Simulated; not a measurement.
# B_Si (+1) in a 54-atom cell of SiC (F-43m), part 2 of 2

One charge state (+1) of a substitutional impurity in SiC (F-43m), run in a cell of 54 host atoms with 1 Si taken out and 1 B put in.

Plane-wave PAW DFT, r2SCAN; relaxation and single points of a defect supercell at fixed charge in a uniform background.

So far: Starting point; Relaxing the atoms, r2SCAN.

### Step 3. Levels and charges at this geometry

Level of this step: plane-wave PAW DFT, r2SCAN; single point of a charged defect supercell on the structure relaxed with r2SCAN; PAW set soft_1.

This run also reports how far each state near the gap is spread, and the spin density at the nuclei.

Contents of qp1_M2.point/input.yaml:

```yaml
crystal:
  checkpoint: "../qp1_M2.relax.run"
  host: checkpoint
total_charge: 1
basis:
  ecutwfc: 500
  xc_grid: 2
hamiltonian:
  xc: r2scan
  pseudopotentials: { kind: paw, paw: { folder: soft_1 } }
kpoints:
  mp_grid: { grid: [2, 2, 2], shift: [0.5, 0.5, 0.5] }
magnetization:
  spin_polarized: true
  initial_magnetization: 2
  spin_locking: { lock_magnetization: hard }
scf:
  occupations: { method: fixed }
  max_iter: 60
output:
  forces: true
  eigenvalues: true
  charged_corrections:
    epsilon: 7.06
    static_epsilon: 10.43
    defect_position: [0.333333, 0.666667, 0.666667]
  eigenstates: { localisation: true }
  populations: true
  efg: {}
checkpoint:
  read: "../qp1_M2.relax.run"
  write: "../qp1_M2.point.run"
  compress: false
  write_wavefunctions: false
  write_every: 100000
```

On the command line:

```sh
dft run input.yaml --threads 4 --pin off --max-ram 7536MiB --backend cpu --events-out ev --progress --plain --runs-dir out
```

Numbers of over 12 decimals in the logs are rounded to 6 here.

The log of the run:

```text
[...]
crystal.checkpoint: the structure is that of <dir>, a `relax` run, at its step 6: its result, under r2scan at a charge of 1 e; 54 atoms read, 0 with a starting moment; crystal.structure_sha256 for this input is
[...]
Crystal: 54 atoms, lattice volume = 558.142 Å³
Basis set: ecut = 500 eV, 14163 PW (Γ), exchange–correlation on 144×144×144 points (8 copies of the dense FFT grid, shifted against one another)
Bands: 162, of which v1, the nominal top of the filled ones, is band 107 counted from 1 (106 counted from 0)
Symmetry: 1 space group operations
[...]
k-points: 4 of 8 (time reversal used)
[...]
Stability of the state it starts from, as read at its close in the collinear treatment: not read, because the mixer in use, unlike msr1, does not test its closes by its own steps (another_mixer); its run was given moments
Starting moments: Σ|m| = 2 μB on 54 of 54 sites; this step starts from the density that it was given
[...]
SCF iter   1: F=—  HF=-23589.554825 eV  |F-HF|=—  |Δ(HF+E_count)|=         —  Δρ=4.05e-7 (↑4.02e-7 ↓4.05e-7)  dr2=2.87e-9  dr2_τ=1.04e-11  dr2_m=1.86e-12  M=2.000 μB ∫|m|=2.217 μB  β_m=1.20  ethr=4.24e-12  ⟨swp⟩=3.5  Hψ=3051  notcnv=0
[...]
SCF iter   2: F=-23589.554825 eV  HF=-23589.554825 eV  |F-HF|=5.46e-10  |Δ(HF+E_count)|=  4.84e-10  Δρ=3.08e-7 (↑3.08e-7 ↓3.07e-7)  dr2=1.72e-9  dr2_τ=5.31e-12  dr2_m=7.42e-14  M=2.000 μB ∫|m|=2.217 μB  ethr=1.34e-12  ⟨swp⟩=1.1  Hψ=1329  notcnv=0
SCF 1 converged in 2 iterations: F = -23589.554825 eV  dr2 = 1.72e-9
[...]
this state was not tested for a lower state beside it, because the mixer in use, unlike msr1, does not test its closes by its own steps (another_mixer; see scf.mixing.algorithm and scf.lower_state_search)
SCF converged after 2 iterations
Magnetization: 2.0000 μB (108.0000 up, 106.0000 down)
Absolute magnetization: 2.2215 μB (∫|ρ↑−ρ↓|, with the PAW one-centre terms)
[...]
Per-site moments (μB) at R_I (Å): [(0.00101176, 0.777768), (0.027696, 0.777768), (0.00117757, 0.777627), [... 51 left out ...]
Free energy (F): -23589.554825 eV
[...]
Internal energy: -23589.554825 eV  (E = F + TS)
E sigma→0 (E₀):  -23589.554825 eV
Fermi energy:    9.027712 (↑ 9.112720, ↓ 8.677162) eV
[...]
--- Forces (eV/Å), atoms counted from 1 ---
  atom   1  Si     0.00116113     0.00073773     0.00180854
  atom   2  C     -0.00153507    -0.00045250    -0.00003918
  [... 2 atoms left out ...]
  atom   5  Si     0.00368406     0.00077252     0.00073679
  [... 12 atoms left out ...]
  atom  18  C     -0.00386810    -0.00147049     0.00044438
  [... 2 atoms left out ...]
  atom  21  Si    -0.00022450     0.00056550    -0.00039556
  [... 1 atom left out ...]
  atom  23  Si    -0.00538827    -0.00099362    -0.00300761
  [... 6 atoms left out ...]
  atom  30  C      0.00051178    -0.00049356     0.00339983
  [... 2 atoms left out ...]
  atom  33  Si     0.00063045     0.00080358    -0.00012384
  atom  34  C      0.00138726     0.00073117    -0.00047164
  atom  35  B     -0.00194191    -0.00100371    -0.00260572
  atom  36  C      0.00478166     0.00380718     0.00468484
  [... 16 atoms left out ...]
  atom  53  Si     0.00177002    -0.00079289     0.00034466
  [... 1 atom left out ...]
  max |Σ_I F_I| component: 1.71e-3 eV/Å
--- PAW observables at the nuclei: V_zz in 10²¹ V/m², potentials from the cell's mean, atoms counted from 1 ---
  [... 8 lines on atoms farther from the defect left out ...]
  atom   5  Si V_zz =    +0.706594   η = 0.6131   by run symmetry: allowed
            electrostatic potential = -1361.230828 V   contact ρ = 12851.015468 e/Å³   contact ρ_s (e/Å³): all electrons -0.164007, valence -0.156582
  [... 24 lines on atoms farther from the defect left out ...]
  atom  18  C  V_zz =    +0.319971   η = 0.6504   by run symmetry: allowed
[...]
atom  21  Si V_zz =    +0.702754   η = 0.6091   by run symmetry: allowed
[...]
atom  23  Si V_zz =    +0.815132   η = 0.5752   by run symmetry: allowed
[...]
atom  30  C  V_zz =    +0.320101   η = 0.6381   by run symmetry: allowed
[...]
atom  33  Si V_zz =    +0.644092   η = 0.3539   by run symmetry: allowed
[...]
atom  34  C  V_zz =    +0.317919   η = 0.6462   by run symmetry: allowed
[...]
atom  35  B  V_zz =    +0.190584   η = 0.0105   by run symmetry: allowed
[...]
atom  36  C  V_zz =    +0.716866   η = 0.0016   by run symmetry: allowed
[...]
atom  53  Si V_zz =    +0.825114   η = 0.5684   by run symmetry: allowed
[...]
--- Charged-cell corrections in eV (Makov–Payne, q = +1.000 e, ε = 7.060 of the electrons, 10.430 with the ions) ---
[...]
E_corr1          = +0.357746  (monopole, q²α_M/2εL)
  F Makov-Payne    = n/a  (the rows are of the electrons' constant alone; dft place-levels tells what screens the charge)
[...]
--- Band table (eV; the first three rows and the last of 8) ---
[...]
[... further k-points left out ...]
--- Löwdin populations: 54 sites ---
  site symbol       q [e]    m [muB]
     0     Si      2.9337    -0.0067
     1      C      4.9473     0.0444
  [... 2 atoms left out ...]
     4     Si      2.9479    -0.0092
  [... 12 atoms left out ...]
    17      C      4.7484     0.1490
  [... 2 atoms left out ...]
    20     Si      2.9480    -0.0092
  [... 1 atom left out ...]
    22     Si      2.9479    -0.0104
  [... 6 atoms left out ...]
    29      C      4.7484     0.1490
  [... 2 atoms left out ...]
    32     Si      2.9473    -0.0072
    33      C      4.7484     0.1490
    34      B      2.8990     0.0085
    35      C      4.7491     0.1638
  [... 16 atoms left out ...]
    52     Si      2.9479    -0.0104
  [... 1 atom left out ...]
  spilling = 0.009655 (of n_electrons = 214.000000)
```

It took 49 s on 4 threads of Arm Neoverse V1, shared host; peak memory 2.7 GiB.

From eigenstates.tsv, first k-point; energies on the run's zero. The participation number counts the atoms that a state is spread over, of 54; bands count from 0.

| spin | band | energy (eV) | occupation | participation | largest share on | share |
| --- | --- | --- | --- | --- | --- | --- |
| down | 100 | 8.426 | 1.00 | 36.9 | C18 | 0.04 |
| down | 101 | 8.450 | 1.00 | 37.2 | C36 | 0.06 |
| down | 102 | 8.450 | 1.00 | 37.2 | C36 | 0.06 |
| down | 103 | 8.676 | 1.00 | 40.9 | C36 | 0.04 |
| down | 104 | 8.677 | 1.00 | 41.2 | C36 | 0.04 |
| down | 105 | 8.677 | 1.00 | 26.7 | C36 | 0.11 |
| down | 106 | 9.257 | 0.00 | 35.1 | C34 | 0.06 |
| down | 107 | 9.257 | 0.00 | 35.1 | C30 | 0.06 |
| down | 108 | 12.140 | 0.00 | 49.4 | Si3 | 0.03 |
| down | 109 | 12.140 | 0.00 | 49.4 | Si7 | 0.03 |
| down | 110 | 12.159 | 0.00 | 49.5 | Si9 | 0.03 |
| up | 102 | 8.332 | 1.00 | 37.5 | C36 | 0.06 |
| up | 103 | 8.500 | 1.00 | 31.4 | C36 | 0.09 |
| up | 104 | 8.557 | 1.00 | 41.5 | C40 | 0.04 |
| up | 105 | 8.558 | 1.00 | 41.5 | C2 | 0.04 |
| up | 106 | 9.112 | 1.00 | 37.6 | C34 | 0.05 |
| up | 107 | 9.113 | 1.00 | 37.5 | C30 | 0.05 |
| up | 108 | 12.121 | 0.00 | 49.4 | Si3 | 0.03 |
| up | 109 | 12.121 | 0.00 | 49.4 | Si7 | 0.03 |
| up | 110 | 12.139 | 0.00 | 49.5 | Si9 | 0.03 |
| up | 111 | 12.861 | 0.00 | 50.4 | Si11 | 0.03 |
| up | 112 | 12.880 | 0.00 | 50.3 | Si49 | 0.03 |

Under r2SCAN at the first k-point of a 2×2×2 shifted mesh, the highest filled state is spin up, spread over 38 of 54 atoms, and the lowest empty one, 0.14 eV above it, is spin down, spread over 35 of 54 atoms.

Valence electrons by atom (Löwdin), nearest atoms first, with the excess over far atoms of the same element, which can also hold differences between inequivalent host sites (the log counts sites from 0):

| atom | distance from the centre (Å) | electrons | excess |
| --- | --- | --- | --- |
| B35 | 0.01 | 2.899 | - |
| C34 | 1.77 | 4.748 | -0.189 |
| C18 | 1.77 | 4.748 | -0.189 |
| C30 | 1.77 | 4.748 | -0.189 |
| C36 | 1.78 | 4.749 | -0.188 |
| Si21 | 3.05 | 2.948 | 0.012 |
| Si23 | 3.05 | 2.948 | 0.012 |
| Si53 | 3.05 | 2.948 | 0.012 |

The largest moments in the atoms' spheres: C36 0.10, C30 0.09, C18 0.09, C34 0.09, C54 0.05, C24 0.05 μB.

Isotropic hyperfine couplings from the contact spin densities (Fermi contact term with core polarisation, no dipolar part), the largest:

| atom | isotope | distance from the centre (Å) | contact spin density (e/Å³) | A (MHz) |
| --- | --- | --- | --- | --- |
| C36 | 13C | 1.78 | 0.165 | 13.7 |
| B35 | 11B | 0.01 | -0.122 | -13.0 |
| Si53 | 29Si | 3.05 | -0.176 | 11.6 |
| Si23 | 29Si | 3.05 | -0.176 | 11.6 |
| Si31 | 29Si | 3.05 | -0.176 | 11.6 |
| Si5 | 29Si | 3.05 | -0.164 | 10.8 |
| Si21 | 29Si | 3.05 | -0.164 | 10.8 |
| Si51 | 29Si | 3.05 | -0.164 | 10.8 |
| Si47 | 29Si | 3.05 | -0.164 | 10.8 |
| Si13 | 29Si | 3.05 | -0.164 | 10.8 |

From the caveats of place-levels on the r2SCAN run of this state at a 2×2×2 shifted mesh, each cut to its opening words:

- charge +1 (2 μB): it parts from the run at its places by a charge that spreads by about 2.2 Å along one vector (1.3 Å or more is wide), by its potential at epsilon 7.06, taken [...]
- charge +1 (2 μB): its alignment with the host at atomic sites is doubtful: the mean over the far sites moves by -0.0672 eV from their farther parts to their nearer, more than [...]
- charge +1 (2 μB): its moments are held at its close (magnetization.spin_locking), by a field of 0.017 eV a Bohr magneton, and its energy and levels are of the state that this [...]
- charge +1 (2 μB): flagged: stability check not made

### Step 4. What came out

```yaml
charge: +1
total_moment: 2.00 μB, locked in the input
energy_over_the_lowest_state_of_this_charge_uncorrected: 0.14 eV
energy_gained_in_the_first_finished_relaxation_of_this_state_as_set_up: 2.04 eV, from the randomly displaced start
largest_displacement_from_the_ideal_sites: 0.12 Å
neighbours_of_b35: C 1.76, C 1.76, C 1.76, C 1.79, Si 3.04, Si 3.04, Si 3.04, Si 3.05, Si 3.05, Si 3.05, Si 3.05, Si 3.05, Si 3.05, Si 3.06 Å
move_of_b35_off_its_site: 0.02 Å
highest_filled_state_at_the_first_k_point: spin up, spread over 38 of 54 atoms
lowest_empty_state_at_the_first_k_point: 0.14 eV above it, spin down, spread over 35 of 54 atoms
largest_moment_in_an_atom_s_sphere: 0.10 μB on C36
```

In words: At charge +1 the cell relaxes by 2.04 eV from its start (a figure that depends in part on that start) in its first finished relaxation; after the last one (r2SCAN) atoms stand up to 0.12 Å from the ideal sites; at the first k-point the highest filled state is spread over 38 of 54 atoms and the lowest empty one lies 0.14 eV above it. place-levels (r2SCAN) holds charge +1 at 0 μB (lowest) and 2 μB (0.14 eV over the lowest), and puts (+1/0) at -0.03 eV (with band filling) above the valence top, with a gap of 1.71 eV. Another run of this charge, with another spin or start, lies 0.14 eV lower under r2SCAN at a 2×2×2 shifted mesh, a margin that sampling or further relaxation can turn. The energy fell by 2.040 eV from the randomly displaced start; against the sites as typed, C34 ends farthest off, by 0.12 Å, once the mean shift is taken out. Under r2SCAN the spin or a carrier reads as spread out; as far as it is, those hyperfine couplings shrink as the cell grows and aren't those of a centre alone. What this leaves open: r2SCAN makes the gap too small and tends to spread out bound carriers.

[Logs are printed without paths, hosts, clocks, repeated set-up lines and the standing remarks that a program may print on its own settings, such as how far it seeks lower states.]

[Hosts, paths, dates, database ids (printed as entryN), source tags and the programs' standing remarks are cut or masked in the printed files.]

[A defect's name tells the site on which it was built; relaxed atoms can leave that site.]

[For some hosts the program warned that the k-mesh of the response run may be too coarse for force constants and the static dielectric constant; such warnings are not shown here.]
